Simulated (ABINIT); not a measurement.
# Ba2TaBiO6 (R-3): G0W0 in ABINIT against the k mesh, part 2 of 2

Aim: move the k mesh of a G0W0 run on Ba2TaBiO6 (R-3) over a wide range.

ABINIT 10.8.3; LDA and many-body steps on it, plane waves. Known limits of the many-body steps: not at the basis limit; exchange with frozen shells missing; no spin-orbit coupling; coarse k mesh.

So far. Step 4 (Empty states on the mesh, 4×4×4 mesh, 164 bands): On this mesh the gap is 2.566 eV. Step 5 (Screening, 1×1×1 mesh, 150 bands, screening to 130.6 eV): Local fields lower ε∞ by 10 %. On a Γ-centred mesh this coarse the value itself is usually too large, while a short band sum pulls it down.

### Step 8. 2×2×2

The self-energy is evaluated for the states that the input lists, and the levels follow from it, in one-shot runs by the linearised quasiparticle equation.

This step: G0W0 on LDA, plane waves, norm-conserving pseudopotentials.

Contents of run.abi:

```
acell 3*1.0 Angstrom
rprim 
  3.075626834241 1.775713980676 4.956223105800
  -3.075626834241 1.775713980676 4.956223105800
  0.000000000000 -3.551427961352 4.956223105800
ntypat 4
znucl 56 73 83 8
natom 10
typat 1 1 2 3 4 4 4 4 4 4
xred 
  0.748816000000 0.748816000000 0.748816000000
  0.251184000000 0.251184000000 0.251184000000
  0.500000000000 0.500000000000 0.500000000000
  0.000000000000 0.000000000000 0.000000000000
  0.725510000000 0.218856000000 0.322035000000
  0.218856000000 0.322035000000 0.725510000000
  0.322035000000 0.725510000000 0.218856000000
  0.274490000000 0.781144000000 0.677965000000
  0.677965000000 0.274490000000 0.781144000000
  0.781144000000 0.677965000000 0.274490000000
pp_dirpath "pseudos"
pseudos "Ba.upf, Ta.upf, Bi.upf, O.upf"
ecut 36
ngkpt 2 2 2
nshiftk 1
shiftk 0 0 0
kptopt 1
chksymbreak 0
istwfk *1
occopt 1
irdwfk 1
optdriver 4
nband 150
gwcalctyp 0
ecutsigx 36
symsigma 1
nkptgw 3
kptgw 
  0.5000000000 0.5000000000 0.5000000000
  0.5000000000 0.0000000000 0.0000000000
  0.0000000000 0.0000000000 0.0000000000
bdgw 
  41 45
  41 44
  40 44
ecuteps 4.8
irdscr 1
ppmodel 1
indata_prefix "in"
outdata_prefix "out"
tmpdata_prefix "tmp"
```

On the command line:

```console
> OMP_NUM_THREADS=1 mpirun -n 8 abinit run.abi > log
```

Numbers of over 12 decimals in the logs are rounded to 6 here.

The log of the run:

```text
.Version 10.8.3 of ABINIT. v10.8.2 released Aug 2026.

 Symmetries : space group R-3 (#148); Bravais hR (rhombohedral)
[... echo of the input left out ...]
== DATASET  1 ==================================================================
-   mpi_nproc: 8, omp_nthreads: 1 (-1 if OMP is not activated)

--- !DatasetInfo
iteration_state: {dtset: 1, }
dimensions: {natom: 10, nkpt: 4, mband: 150, nsppol: 1, nspinor: 1, nspden: 1, mpw: 11312, }
cutoff_energies: {ecut:  36.0, pawecutdg:  -1.0, }
electrons: {nelect:   8.40000000E+01, charge:   0.00000000E+00, occopt:   1.00000000E+00, tsmear:   1.00000000E-02, }

 SIGMA: Calculation of the GW corrections

 Based on a program developped by R.W. Godby, V. Olevano, G. Onida, and L. Reining.
 Incorporated in ABINIT by V. Olevano, G.-M. Rignanese, and M. Torrent.
.Using double precision arithmetic ; gwpc =  8

[... cell and pseudopotentials left out ...]
--------------------------------------------------------------------------------

 ==== K-mesh for the wavefunctions ====
 Number of points in the irreducible wedge :     4
[... list of points left out ...]
 Together with  6 symmetry operations and time-reversal symmetry
 yields     8 points in the full Brillouin Zone.

 ==== Q-mesh for screening function ====
 Number of points in the irreducible wedge :     4
[... list of points left out ...]
 Together with  6 symmetry operations and time-reversal symmetry
 yields     8 points in the full Brillouin Zone.

 vcoul_init : cutoff-mode = AUXILIARY_FUNCTION
 q-points for optical limit:   1
     1)      0.000010    0.000020    0.000030
 setmesh: FFT mesh size selected  =    64x   64x   64
          total number of points  =       262144

 Number of electrons calculated from density =   84.0000; Expected =   84.0000
[...]
number of plane-waves for wavefunctions         11299
 number of bands                                   150
 number of q-points in IBZ                           4
 number of frequencies                               2
 number of real frequencies                          1
 number of imag frequencies                          1

 matrix elements of self-energy operator (all in [eV])

 Perturbative Calculation

--- !SelfEnergy_ee
iteration_state: {dtset: 1, }
kpoint     : [   0.500,    0.500,    0.500, ]
spin       : 1
KS_gap     :    2.705
QP_gap     :    3.814
Delta_QP_KS:    1.110
data: !SigmaeeData |
     Band     E0 <VxcDFT>   SigX SigC(E0)      Z dSigC/dE  Sig(E)    E-E0       E
       41   4.319 -18.520 -23.380   5.101   0.764  -0.308 -18.336   0.184   4.503
       42   5.829 -19.904 -23.138   3.723   0.786  -0.273 -19.520   0.384   6.213
       43   8.534 -14.126  -9.278  -3.038   0.825  -0.212 -12.633   1.494  10.028
[...]
--- !SelfEnergy_ee
iteration_state: {dtset: 1, }
kpoint     : [   0.500,    0.000,    0.000, ]
spin       : 1
KS_gap     :    2.594
QP_gap     :    3.718
Delta_QP_KS:    1.124
data: !SigmaeeData |
     Band     E0 <VxcDFT>   SigX SigC(E0)      Z dSigC/dE  Sig(E)    E-E0       E
[...]
--- !SelfEnergy_ee
iteration_state: {dtset: 1, }
kpoint     : [   0.000,    0.000,    0.000, ]
spin       : 1
KS_gap     :    3.957
QP_gap     :    4.869
Delta_QP_KS:    0.912
data: !SigmaeeData |
     Band     E0 <VxcDFT>   SigX SigC(E0)      Z dSigC/dE  Sig(E)    E-E0       E
[...]
43   9.016 -13.028  -8.888  -2.664   0.830  -0.205 -11.803   1.225  10.241
       44   9.195 -15.313  -9.486  -3.484   0.815  -0.227 -13.404   1.909  11.105

== END DATASET(S) ==============================================================
================================================================================

 -outvars: echo values of variables after computation  --------
           etotal      0.0000000000E+00
            nband         150
             nkpt           4
          spgroup         148
 [... the other variables as echoed above ...]

 Calculation completed.
```

Run time: 23 s. Hardware: 8 MPI ranks of AMD EPYC 9B14 (Zen 4), shared host; peak memory 2.6 GiB; 3 min of CPU time.

Numbers from this step:

```yaml
g0w0_gap_on_the_points_computed: 3.683 eV
starting_gap_on_the_mesh: 2.566 eV
k_of_the_valence_top: 0.5, 0.5, 0.5
k_of_the_conduction_bottom: 0.5, 0, 0
z_at_the_valence_top: 0.786
z_at_the_conduction_bottom: 0.827
least_direct_g0w0_gap_on_the_computed_points: 3.718 eV
```

The gap on the mesh goes from 2.57 eV to 3.68 eV, a correction of +1.12 eV.

### Step 9. Screening, 4×4×4 mesh, 150 bands, screening to 130.6 eV

This step: RPA screening on LDA, plane waves, norm-conserving pseudopotentials.

Edit run.abi of step 8 so:

```diff
@@ -23,3 +23,3 @@
 ecut 36
-ngkpt 2 2 2
+ngkpt 4 4 4
 nshiftk 1
@@ -31,19 +31,8 @@
 irdwfk 1
-optdriver 4
+optdriver 3
 nband 150
-gwcalctyp 0
-ecutsigx 36
-symsigma 1
-nkptgw 3
-kptgw 
-  0.5000000000 0.5000000000 0.5000000000
-  0.5000000000 0.0000000000 0.0000000000
-  0.0000000000 0.0000000000 0.0000000000
-bdgw 
-  41 45
-  41 44
-  40 44
 ecuteps 4.8
-irdscr 1
-ppmodel 1
+inclvkb 2
+awtr 1
+symchi 1
 indata_prefix "in"
```

The log of the run:

```text
.Version 10.8.3 of ABINIT. v10.8.2 released Aug 2026.

 Symmetries : space group R-3 (#148); Bravais hR (rhombohedral)
[... echo of the input left out ...]
== DATASET  1 ==================================================================
-   mpi_nproc: 8, omp_nthreads: 1 (-1 if OMP is not activated)

--- !DatasetInfo
iteration_state: {dtset: 1, }
dimensions: {natom: 10, nkpt: 14, mband: 150, nsppol: 1, nspinor: 1, nspden: 1, mpw: 11328, }
cutoff_energies: {ecut:  36.0, pawecutdg:  -1.0, }
[...]
--------------------------------------------------------------------------------
[... chi0 elements left out ...]
 For q-point:  0.000010 0.000020 0.000030
  dielectric constant =   5.4284
  dielectric constant without local fields =   5.9367

  Average fulfillment of the sum rule on Im[epsilon] for q-point    1 :     53.88  [%]
[... wings left out ...]
  q-point number  2        q = ( 0.250000, 0.000000, 0.000000) [r.l.u.]
--------------------------------------------------------------------------------
[... chi0 elements left out ...]
  Average fulfillment of the sum rule on Im[epsilon] for q-point    2 :     68.25  [%]

 [... 12 further q-points ...]
```

The job ended after 9.6 min (8 MPI ranks; peak memory 12 GiB; 77 min of CPU time).

Numbers from this step:

- ε∞ with local fields, on this mesh, along the program's q direction: 5.428
- the same without local fields: 5.937
- plasma frequency: 26.70 eV
- plane waves in the screening matrix: 537

### Step 10. 4×4×4

This step: G0W0 on LDA, plane waves, norm-conserving pseudopotentials.

Edit run.abi of step 9 so:

```diff
@@ -31,8 +31,19 @@
 irdwfk 1
-optdriver 3
+optdriver 4
 nband 150
+gwcalctyp 0
+ecutsigx 36
+symsigma 1
+nkptgw 3
+kptgw 
+  0.5000000000 0.5000000000 0.5000000000
+  0.5000000000 0.0000000000 0.0000000000
+  0.0000000000 0.0000000000 0.0000000000
+bdgw 
+  41 45
+  41 44
+  40 44
 ecuteps 4.8
-inclvkb 2
-awtr 1
-symchi 1
+irdscr 1
+ppmodel 1
 indata_prefix "in"
```

The log of the run:

```text
.Version 10.8.3 of ABINIT. v10.8.2 released Aug 2026.

 Symmetries : space group R-3 (#148); Bravais hR (rhombohedral)
[... echo of the input left out ...]
== DATASET  1 ==================================================================
-   mpi_nproc: 8, omp_nthreads: 1 (-1 if OMP is not activated)

--- !DatasetInfo
iteration_state: {dtset: 1, }
dimensions: {natom: 10, nkpt: 14, mband: 150, nsppol: 1, nspinor: 1, nspden: 1, mpw: 11328, }
cutoff_energies: {ecut:  36.0, pawecutdg:  -1.0, }
[...]
Band     E0 <VxcDFT>   SigX SigC(E0)      Z dSigC/dE  Sig(E)    E-E0       E
[...]
43   9.016 -13.032  -9.005  -2.727   0.827  -0.209 -11.957   1.075  10.091
       44   9.195 -15.319  -9.575  -3.586   0.812  -0.232 -13.567   1.752  10.947

== END DATASET(S) ==============================================================
================================================================================

 -outvars: echo values of variables after computation  --------
           etotal      0.0000000000E+00
            nband         150
             nkpt          14
          spgroup         148
 [... the other variables as echoed above ...]

 Calculation completed.
```

The job ended after 76 s (8 MPI ranks; peak memory 6.5 GiB; 10 min of CPU time).

Numbers from this step:

```yaml
g0w0_gap_on_the_points_computed: 3.749 eV
starting_gap_on_the_mesh: 2.566 eV
k_of_the_valence_top: 0.5, 0.5, 0.5
k_of_the_conduction_bottom: 0.5, 0, 0
least_direct_g0w0_gap_on_the_computed_points: 3.784 eV
```

Against the run before, the gap moves by +0.066 eV.

### Step 11. Side by side

Times are wall times on 8 MPI ranks of AMD EPYC 9B14 (Zen 4), shared host, good to a factor of about two. A run's time includes the screening step that it read.

| run | mesh | bands | screening cutoff (eV) | DFT gap (eV) | gap on the mesh (eV) | direct (eV) | ε∞ used | time |
| --- | --- | --- | --- | --- | --- | --- | --- | --- |
| 1×1×1 | 1×1×1 | 150 | 130.6 | 3.957 | 4.997 | 4.997 | 6.03 | 16 s |
| 2×2×2 | 2×2×2 | 150 | 130.6 | 2.566 | 3.683 | 3.718 | 6.55 | 66 s |
| 4×4×4 | 4×4×4 | 150 | 130.6 | 2.566 | 3.749 | 3.784 | 5.43 | 11 min |

### Step 12. Summary of results

```
1×1×1        : 4.997 eV
2×2×2        : 3.683 eV
4×4×4        : 3.749 eV
known limits : not at the basis limit; exchange with frozen shells missing; no spin-orbit coupling; coarse k mesh
```

What this shows: The setting moved: k mesh. From 1×1×1 to 4×4×4 the gap moves by −1.25 eV, for 41 times the time, not steadily: it passes through 3.68 eV. The last step still moves it by +0.066 eV. Bands and screening cutoff are coupled, so a series along one setting does not show full convergence. Bands and cutoff are finite, so the gap is not at the basis limit. The miss can reach some tenths of an eV and take either sign; the mesh is an error of its own. The 1×1×1 mesh is coarse for this cell, which bears on the long-range parts of exchange and screening. Where an edge is built on 6p states of lead, bismuth or thallium, scalar-relativistic gaps usually stand too wide, by a few tenths to over one eV. The norm-conserving file of at least one element keeps a d shell over frozen s and p shells of the same row. Exchange with those shells is missing from the self-energy, an error of 0.3 to 0.9 eV in cases checked, whose sign depends on which edge lies on those atoms. The many-body steps are scalar-relativistic: spin-orbit coupling is not in them.

[Paths, hosts, dates, memory and timing lines, banners, echoed tables and standing remarks are left out of the program output.]

[Logs are printed without paths, hosts, clocks, repeated set-up lines and the standing remarks that a program may print on its own settings, such as how far it seeks lower states.]

[Runs of the session that timed out or met a known fault of the program may be left out.]

[Hosts, paths, dates, database ids (printed as entryN), source tags and the programs' standing remarks are cut or masked in the printed files.]

[G0W0 gaps are taken among the corrected bands and points alone; a level outside them can change the order at an edge.]

[Where the unnamed code stands beside ABINIT at settings called matched, ABINIT's density can come from a denser mesh and the files from another edition; pairs whose starting gaps differed by over 0.03 eV were left out, so agreement reads better than it is.]
